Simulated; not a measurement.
# Charge state +1 of Se_N in AlN (F-43m)

Aim: the structure, spin and electronic states of Se_N in AlN (F-43m) with charge +1. The model is a cell of 54 host atoms with 1 N taken out and 1 Se put in.

Main program and level: unnamed code; plane-wave PAW DFT, r2SCAN; relaxation and single points of a defect supercell at fixed charge in a uniform background.

### Step 1. The starting structure

The cell holds 54 atoms: 27 Al, 26 N and 1 Se. Its edges and angles: a = 9.269 Å, b = 9.269 Å, c = 9.269 Å, α = 60.0°, β = 60.0°, γ = 60.0°. It derives from AlN (space group F-43m). Nearest the centre at fractional (0.417, 0.417, 0.417): Se28 at 0.00 Å, Al29 at 1.89 Å, Al45 at 1.89 Å, Al33 at 1.89 Å, Al27 at 1.89 Å, N30 at 3.09 Å, N24 at 3.09 Å, N12 at 3.09 Å. The cell carries charge +1.

Structure file:

```xyz
54
Lattice="0.0000 6.5542 6.5542 6.5542 0.0000 6.5542 6.5542 6.5542 0.0000" Properties=species:S:1:pos:R:3 pbc="T T T"
Al    0.0000    0.0000    0.0000
N     1.0924    1.0924    1.0924
Al    2.1847    2.1847    0.0000
N     3.2771    3.2771    1.0924
Al    4.3695    4.3695    0.0000
N     5.4618    5.4618    1.0924
Al    2.1847    0.0000    2.1847
N     3.2771    1.0924    3.2771
Al    4.3695    2.1847    2.1847
N     5.4618    3.2771    3.2771
Al    6.5542    4.3695    2.1847
N     7.6466    5.4618    3.2771
Al    4.3695    0.0000    4.3695
N     5.4618    1.0924    5.4618
Al    6.5542    2.1847    4.3695
N     7.6466    3.2771    5.4618
Al    8.7389    4.3695    4.3695
N     9.8313    5.4618    5.4618
Al    0.0000    2.1847    2.1847
N     1.0924    3.2771    3.2771
Al    2.1847    4.3695    2.1847
N     3.2771    5.4618    3.2771
Al    4.3695    6.5542    2.1847
N     5.4618    7.6466    3.2771
Al    2.1847    2.1847    4.3695
N     3.2771    3.2771    5.4618
Al    4.3695    4.3695    4.3695
Se    5.4618    5.4618    5.4618
Al    6.5542    6.5542    4.3695
N     7.6466    7.6466    5.4618
Al    4.3695    2.1847    6.5542
N     5.4618    3.2771    7.6466
Al    6.5542    4.3695    6.5542
N     7.6466    5.4618    7.6466
Al    8.7389    6.5542    6.5542
N     9.8313    7.6466    7.6466
Al    0.0000    4.3695    4.3695
N     1.0924    5.4618    5.4618
Al    2.1847    6.5542    4.3695
N     3.2771    7.6466    5.4618
Al    4.3695    8.7389    4.3695
N     5.4618    9.8313    5.4618
Al    2.1847    4.3695    6.5542
N     3.2771    5.4618    7.6466
Al    4.3695    6.5542    6.5542
N     5.4618    7.6466    7.6466
Al    6.5542    8.7389    6.5542
N     7.6466    9.8313    7.6466
Al    4.3695    4.3695    8.7389
N     5.4618    5.4618    9.8313
Al    6.5542    6.5542    8.7389
N     7.6466    7.6466    9.8313
Al    8.7389    8.7389    8.7389
N     9.8313    9.8313    9.8313
```

Screening for the image-charge correction: ε∞ = 4.64, ε0 = 8.51, computed on the host (DFPT, PBEsol, on the r2SCAN cell), and a cell off the functional's own equilibrium shifts the ionic part.

The cell's shortest repeat is 9.3 Å.

### Step 2. Relaxation, r2SCAN

Random displacements of about 0.05 Å break the site symmetry at the start, so that the relaxation can reach a distorted minimum if there is one. Forces are taken at one point at (¼, ¼, ¼). The cell holds 1 electron fewer than the neutral one, with a uniform background that keeps it neutral on the whole.

qp1.relax/input.yaml reads:

```yaml
crystal:
  lattice:
    - [0.0, 2.18472995, 2.18472995]
    - [2.18472995, 0.0, 2.18472995]
    - [2.18472995, 2.18472995, 0.0]
  atoms:
    - { symbol: Al, position: [0.0, 0.0, 0.0] }
    - { symbol: "N", position: [0.25, 0.25, 0.25] }
  supercell: [3, 3, 3]
  defects: [{ substitution: { at: 27, symbol: Se } }]
total_charge: 1
basis:
  ecutwfc: 500
  xc_grid: 2
hamiltonian:
  xc: r2scan
  pseudopotentials: { kind: paw, paw: { folder: soft_1 } }
kpoints:
  mp_grid: { grid: [1, 1, 1], shift: [0.25, 0.25, 0.25] }
scf:
  occupations: { method: fixed }
  max_iter: 60
output:
  forces: true
  charged_corrections: { epsilon: 4.64, static_epsilon: 8.51 }
relax:
  f_tol: 0.02
  max_steps: 80
  random_displacement: { amplitude: 0.05, seed: 5302 }
checkpoint:
  write: "../qp1.relax.run"
  compress: false
  write_wavefunctions: true
  write_every: 100000
```

Command:

```console
$ dft run input.yaml --threads 4 --pin off --max-ram 7536MiB --backend cpu --events-out ev --progress --plain --runs-dir out
```

Numbers of over 12 decimals in the logs are rounded to 6 here.

The log of the run:

```text
[... repeated set-up lines and file paths are left out, and long positions are rounded to six places ...]
Engine: dft, aarch64-unknown-linux-gnu
Pseudopotentials: kind: paw
Pseudopotential: Al, paw, valence charge 3, recommended cutoff 500 eV (meta_gga), soft_1/Al.paw
Pseudopotential: N, paw, valence charge 5, recommended cutoff 500 eV (meta_gga), soft_1/N.paw
Pseudopotential: Se, paw, valence charge 16, recommended cutoff 500 eV (meta_gga), soft_1/Se.paw
Functional definition: r2SCAN
  parameter k0 = 0.174
  parameter k1 = 0.065
  parameter a1 = 4.9479
  exchange = r2scan_x(k0 = k0, k1 = k1, a1 = a1)
  correlation = r2scan_c
Crystal: 54 atoms, lattice volume = 563.102 Å³
Basis set: ecut = 500 eV, 14331 PW (Γ), exchange–correlation on 144×144×144 points (8 copies of the dense FFT grid, shifted against one another)
Bands: 167, of which v1, the nominal top of the filled ones, is band 113 counted from 1 (112 counted from 0)
Symmetry: 1 space group operations
k-points: 1
Non-local potential: Al, projectors of the file, l = 0: 2, l = 1: 2, l = 2: 1
Non-local potential: N, projectors of the file, l = 0: 2, l = 1: 2, l = 2: 1
Non-local potential: Se, projectors of the file, l = 0: 2, l = 1: 2, l = 2: 3, l = 3: 1
PAW form: soft (Blöchl's): semilocal exchange-correlation on the pseudo side does not see the compensation charge
PAW frozen core: Al, regenerated for the run's functional (the file was generated under x = pbe(κ = 0.804, μ = 0.219515), c = pbe(β = 0.066725))
PAW frozen core: N, regenerated for the run's functional (the file was generated under x = pbe(κ = 0.804, μ = 0.219515), c = pbe(β = 0.066725))
PAW frozen core: Se, regenerated for the run's functional (the file was generated under x = pbe(κ = 0.804, μ = 0.219515), c = pbe(β = 0.066725))
PAW one-centre angular grid: Al, 302 points (default); XC on 160 Gauss nodes
PAW one-centre angular grid: N, 302 points (default); XC on 160 Gauss nodes
PAW one-centre angular grid: Se, 590 points (default); XC on 160 Gauss nodes
Initial density: superposition of atomic densities (chi_scale 0.1, normalization cell, long waves kept (reshape's long-wave potential 0.11 eV rms))
Initial wavefunctions: pseudopotential atomic-orbital guess
Functional: x = r2scan, c = r2scan; τ floored in thin density (d = 2e-4 eV/Å³)
SCF iter   1: F=—  HF=-30185.553276 eV  |F-HF|=—  |Δ(HF+E_count)|=         —  Δρ=1.39e-1  dr2=1.35e2  dr2_τ=1.50e1  ethr=3.10e-3  ⟨swp⟩=5.0  Hψ=574  notcnv=0  defer=51
preconditioner: auto → Resta (q_TF=auto, 2.343 Å⁻¹)  ε∞=3.3  [insulator: Δε(μ)=5.656 eV  Ē_g=15.263 eV  n_scr=112 (ndim 8)  ℏωp=23.0 eV  f_vac=0.000  ε∞_Penn≈3.3]
SCF iter   2: F=—  HF=-30151.979594 eV  |F-HF|=—  |Δ(HF+E_count)|=    3.36e1  Δρ=4.84e-2  dr2=9.26e0  dr2_τ=2.98e0  ethr=3.10e-3  ⟨swp⟩=3.0  Hψ=339  notcnv=0  defer=52
SCF iter   3: F=—  HF=-30154.470930 eV  |F-HF|=—  |Δ(HF+E_count)|=    2.49e0  Δρ=2.47e-2  dr2=2.24e0  dr2_τ=1.20e-1  ethr=3.10e-3  ⟨swp⟩=3.0  Hψ=285  notcnv=0  defer=52
SCF iter   4: F=—  HF=-30154.752241 eV  |F-HF|=—  |Δ(HF+E_count)|=   2.81e-1  Δρ=2.33e-3  dr2=2.31e-2  dr2_τ=2.85e-3  ethr=9.93e-4  ⟨swp⟩=3.0  Hψ=237  notcnv=0  defer=52
SCF iter   5: F=—  HF=-30154.753560 eV  |F-HF|=—  |Δ(HF+E_count)|=   1.32e-3  Δρ=9.34e-4  dr2=4.78e-3  dr2_τ=6.99e-4  ethr=1.02e-5  ⟨swp⟩=2.0  Hψ=237  notcnv=0  defer=52
SCF iter   6: F=—  HF=-30154.752134 eV  |F-HF|=—  |Δ(HF+E_count)|=   1.43e-3  Δρ=2.25e-4  dr2=3.24e-4  dr2_τ=1.79e-5  ethr=2.11e-6  ⟨swp⟩=2.0  Hψ=282  notcnv=0  defer=52
SCF iter   7: F=—  HF=-30154.752198 eV  |F-HF|=—  |Δ(HF+E_count)|=   6.40e-5  Δρ=6.90e-5  dr2=2.54e-5  dr2_τ=3.26e-6  ethr=1.43e-7  ⟨swp⟩=2.0  Hψ=237  notcnv=0  defer=52
SCF iter   8: F=-30154.752191 eV  HF=-30154.752192 eV  |F-HF|=7.70e-7  |Δ(HF+E_count)|=   6.11e-6  Δρ=2.24e-5  dr2=2.57e-6  dr2_τ=2.35e-7  ethr=4.42e-9  ⟨swp⟩=4.0  Hψ=509  notcnv=0
SCF 1 converged in 8 iterations: F = -30154.752191 eV  dr2 = 2.57e-6
  greatest PAW one-centre occupation: 1.000 electrons in one spin orbital (limit 2), on the Se atom at site 27 (counted from 0), in its partial waves of l = 2
relax step   1: F+E_penalty+E_count = -30154.75219089 eV  Δ(F+E_penalty+E_count) = +0.000e0 eV  max|allowed force component| = 9.591e0 eV/Å  Δτ_max = 0.0000 Å  (8 SCF iters, dr2 threshold 1.00e-5 eV, accepted)
[... the SCF cycles and remarks between the steps are left out from here to the last step ...]
relax step   2: F+E_penalty+E_count = -30161.95105867 eV  Δ(F+E_penalty+E_count) = -7.199e0 eV  max|allowed force component| = 3.207e0 eV/Å  Δτ_max = 0.1948 Å  (5 SCF iters, dr2 threshold 1.00e-4 eV, accepted)
relax step   3: F+E_penalty+E_count = -30163.67524276 eV  Δ(F+E_penalty+E_count) = -1.724e0 eV  max|allowed force component| = 3.970e-1 eV/Å  Δτ_max = 0.1911 Å  (6 SCF iters, dr2 threshold 1.00e-4 eV, accepted)
relax step   4: F+E_penalty+E_count = -30163.75627424 eV  Δ(F+E_penalty+E_count) = -8.103e-2 eV  max|allowed force component| = 1.199e-1 eV/Å  Δτ_max = 0.0288 Å  (5 SCF iters, dr2 threshold 9.85e-6 eV, accepted)
relax step   5: F+E_penalty+E_count = -30163.75959886 eV  Δ(F+E_penalty+E_count) = -3.325e-3 eV  max|allowed force component| = 7.536e-2 eV/Å  Δτ_max = 0.0107 Å  (5 SCF iters, dr2 threshold 8.98e-7 eV, accepted)
relax step   6: F+E_penalty+E_count = -30163.76131309 eV  Δ(F+E_penalty+E_count) = -1.714e-3 eV  max|allowed force component| = 6.420e-2 eV/Å  Δτ_max = 0.0155 Å  (5 SCF iters, dr2 threshold 5.18e-7 eV, accepted)
relax step   7: F+E_penalty+E_count = -30163.76280597 eV  Δ(F+E_penalty+E_count) = -1.493e-3 eV  max|allowed force component| = 6.947e-3 eV/Å  Δτ_max = 0.0093 Å  (4 SCF iters, dr2 threshold 1.63e-6 eV, accepted)
iter 1 solved again at ethr=5.35e-10 eV; its pass at ethr=3.10e-3 eV (dr2=1.21e-6 eV) is discarded
SCF iter   1: F=—  HF=-30163.762806 eV  |F-HF|=—  |Δ(HF+E_count)|=         —  Δρ=1.68e-5  dr2=1.21e-6  dr2_τ=9.45e-8  ethr=5.35e-10  ⟨swp⟩=1.0  Hψ=393  notcnv=0  defer=47
SCF iter   2: F=—  HF=-30163.762806 eV  |F-HF|=—  |Δ(HF+E_count)|=   1.58e-7  Δρ=9.18e-6  dr2=3.68e-7  dr2_τ=1.60e-8  ethr=5.35e-10  ⟨swp⟩=3.0  Hψ=260  notcnv=0  defer=47
SCF iter   3: F=-30163.762806 eV  HF=-30163.762806 eV  |F-HF|=1.63e-8  |Δ(HF+E_count)|=   1.35e-7  Δρ=3.17e-6  dr2=5.63e-8  dr2_τ=9.70e-9  ethr=4.42e-11  ⟨swp⟩=2.0  Hψ=517  notcnv=0
SCF 8 converged in 3 iterations: F = -30163.762806 eV  dr2 = 5.63e-8
relax step   8: F+E_penalty+E_count = -30163.76280627 eV  Δ(F+E_penalty+E_count) = -3.026e-7 eV  max|allowed force component| = 6.853e-3 eV/Å  Δτ_max = 0.0000 Å  (3 SCF iters, accepted)
NSCF: frozen V_eff on 1 k-points
the band table was solved once a step of the walk had ended and its energy, with any forces and stress, was formed, with the checks that follow a solve (947 applications of the Hamiltonian). They found nothing against the state; [...]
iter 1 solved again at ethr=2.49e-11 eV; its pass at ethr=3.10e-3 eV (dr2=5.63e-8 eV) is discarded
SCF iter   1: F=—  HF=-30163.762806 eV  |F-HF|=—  |Δ(HF+E_count)|=         —  Δρ=3.17e-6  dr2=5.63e-8  dr2_τ=9.71e-9  ethr=2.49e-11  ⟨swp⟩=1.0  Hψ=467  notcnv=0
SCF iter   2: F=-30163.762806 eV  HF=-30163.762806 eV  |F-HF|=4.40e-9  |Δ(HF+E_count)|=  8.48e-10  Δρ=1.44e-6  dr2=1.16e-8  dr2_τ=1.18e-9  ethr=2.49e-11  ⟨swp⟩=3.0  Hψ=397  notcnv=0
SCF 9 converged in 2 iterations: F = -30163.762806 eV  dr2 = 1.16e-8
NSCF: frozen V_eff on 1 k-points
the band table was solved once a step of the walk had ended and its energy, with any forces and stress, was formed, with the checks that follow a solve (641 applications of the Hamiltonian). They found nothing against the state; [...]
SCF converged after 2 iterations
Free energy (F): -30163.762806 eV
Harris-Foulkes:  -30163.762806 eV  (|F-HF|=4.40e-9)
Internal energy: -30163.762806 eV  (E = F + TS)
E sigma→0 (E₀):  -30163.762806 eV
Fermi energy:    7.176102 eV
--- Per-component energies (eV) ---
  E_band       = -10.530674
  E_kinetic    = 4261.488963
  E_local      = -8516.198340  (includes V_loc(G=0)·N_el)
  E_nonlocal   = 787.518288
  E_hartree    = 3662.785020
  E_xc         = -2621.907508
  E_vxc        = -3195.390738  (∫ρ·V_xc dr)
  E_paw        = -18347.298760  (= ΣΔE_a)
  E_vpaw       = -842.460806  (= ΣTr[D̂ρ^β])
  E_aug_tail   = -0.000180  (compensation charges beyond the density's cutoff)
  E_vtau       = 168.941955  (kinetic-family band-sum trace: ∫τ·v_τ [+ j·A + Jᵃ·Aᵃ] dr)
  E_ewald      = -9385.993926
  E_core_change = -4.156364  (= ΣΔE_core)
  E_smearing   = -0.000000  (= −TS)
  E_closure    = 0.000000  (closes the sum)
  E_deformation_potential = 17.575007  (in the stress; not in F)
  Σ components = -30163.762806   (vs F -30163.762806, Δ=0.00e0)
--- Forces (eV/Å), atoms counted from 1 ---
  atom   1  Al    -0.00486717    -0.00468852    -0.00526200
  atom   2  N      0.00319687     0.00285355     0.00192947
  [... 9 atoms left out ...]
  atom  12  N     -0.00056179     0.00120786     0.00310822
  [... 3 atoms left out ...]
  atom  16  N     -0.00086045     0.00244150     0.00079106
  [... 10 atoms left out ...]
  atom  27  Al     0.00651132     0.00635674     0.00595489
  atom  28  Se    -0.00322397    -0.00336047    -0.00371715
  atom  29  Al     0.00159433     0.00079565    -0.00474416
  atom  30  N      0.00029118     0.00053313     0.00045235
  [... 2 atoms left out ...]
  atom  33  Al     0.00211026    -0.00559795     0.00268780
  atom  34  N      0.00012315     0.00040918     0.00060811
  [... 10 atoms left out ...]
  atom  45  Al    -0.00428425     0.00156365     0.00173979
  atom  46  N     -0.00030356    -0.00009343     0.00031187
  [... 8 atoms left out ...]
  max |Σ_I F_I| component: 2.50e-3 eV/Å
--- Charged-cell corrections in eV (Makov–Payne, q = +1.000 e, ε = 8.510) ---
  F (periodic)     = -30163.762806  (uncorrected; the corrections below are reported, never added to it)
  E_corr1          = +0.295917  (monopole, q²α_M/2εL)
  F Makov-Payne    = -30163.466890  (F + E_corr1; no measured alignment; for a localised charge, not one spread in a band: unchecked)
  no potential alignment in this run, which stands beside a crystal: run the host's input off dft write-host-input, and read the two finished runs by dft place-levels (neither reads a slab, a wire or a sheet, whose cell leaves a vacuum)
--- Band table (eV) ---
  k-point 0: bands = ["-39.3723", "-39.3654", "-39.3654", "-39.3517", [... 159 left out ...] "18.4954", "18.4954", "18.9265", "18.9266"]
--- Relaxed structure (8 steps of the walk, 8 accepted, 0 SCFs on fresh bases) ---
  F+E_penalty+E_count = -30163.76280627 eV   max|allowed force component| = 6.853e-3 eV/Å
  atoms:
    - { symbol: Al, position: [-0.000388, -0.000564, -0.000270] }
    - { symbol: N, position: [0.083495, 0.083316, 0.083625] }
    [... 9 atoms left out ...]
    - { symbol: N, position: [0.078249, 0.416743, 0.754748] }
    [... 3 atoms left out ...]
    - { symbol: N, position: [0.078253, 0.754431, 0.417059] }
    [... 10 atoms left out ...]
    - { symbol: Al, position: [0.317932, 0.317743, 0.318051] }
    - { symbol: Se, position: [0.416426, 0.416221, 0.416559] }
    - { symbol: Al, position: [0.318256, 0.318056, 0.711497] }
    - { symbol: N, position: [0.417032, 0.416846, 0.754657] }
    [... 2 atoms left out ...]
    - { symbol: Al, position: [0.318260, 0.711152, 0.318387] }
    - { symbol: N, position: [0.417033, 0.754335, 0.417165] }
    [... 10 atoms left out ...]
    - { symbol: Al, position: [0.711359, 0.318069, 0.318373] }
    - { symbol: N, position: [0.754527, 0.416849, 0.417159] }
    [... 8 atoms left out ...]
```

Elapsed: 63 s, on 4 threads of Arm Neoverse V1, shared host; peak memory 1.2 GiB; 4 min of CPU time.

Step by step:

| step | energy less that of the first step (eV) | largest force component (eV/Å) |
| --- | --- | --- |
| 1 | 0.0000 | 9.5909 |
| 2 | -7.1989 | 3.2068 |
| 3 | -8.9231 | 0.3970 |
| 4 | -9.0041 | 0.1199 |
| 5 | -9.0074 | 0.0754 |
| 6 | -9.0091 | 0.0642 |
| 7 | -9.0106 | 0.0069 |
| 8 | -9.0106 | 0.0069 |

The atoms that moved most (Å, from the sites as typed, ahead of the random displacement, the mean shift of all atoms taken out):

| atom | dx | dy | dz | length |
| --- | --- | --- | --- | --- |
| Al27 | -0.201 | -0.201 | -0.201 | 0.347 |
| Al29 | 0.195 | 0.196 | -0.196 | 0.339 |
| Al45 | -0.196 | 0.195 | 0.195 | 0.339 |
| Al33 | 0.195 | -0.196 | 0.195 | 0.339 |
| N30 | 0.033 | 0.033 | 0.006 | 0.048 |
| N46 | 0.006 | 0.033 | 0.033 | 0.048 |
| N34 | 0.033 | 0.006 | 0.033 | 0.048 |
| N24 | -0.002 | 0.033 | -0.030 | 0.045 |

The largest force component ends at 0.0069 eV/Å, within the tolerance of 0.02 eV/Å. The energy fell by 9.01 eV, counted from the randomly displaced start.

Neighbours of Se28 at the end:

| atom | distance (Å) |
| --- | --- |
| Al33 | 2.232 |
| Al45 | 2.232 |
| Al29 | 2.232 |
| Al27 | 2.236 |
| N22 | 3.131 |
| N26 | 3.131 |
| N10 | 3.131 |
| N40 | 3.135 |
| N24 | 3.135 |
| N12 | 3.135 |
| N44 | 3.135 |
| N32 | 3.135 |
| N16 | 3.135 |
| N30 | 3.140 |
| N46 | 3.140 |
| N34 | 3.140 |

(Part 1 of 2 ends here.)

[Logs are printed without paths, hosts, clocks, repeated set-up lines and the standing remarks that a program may print on its own settings, such as how far it seeks lower states.]

[Hosts, paths, dates, database ids (printed as entryN), source tags and the programs' standing remarks are cut or masked in the printed files.]

[A defect's name tells the site on which it was built; relaxed atoms can leave that site.]

[For some hosts the program warned that the k-mesh of the response run may be too coarse for force constants and the static dielectric constant; such warnings are not shown here.]
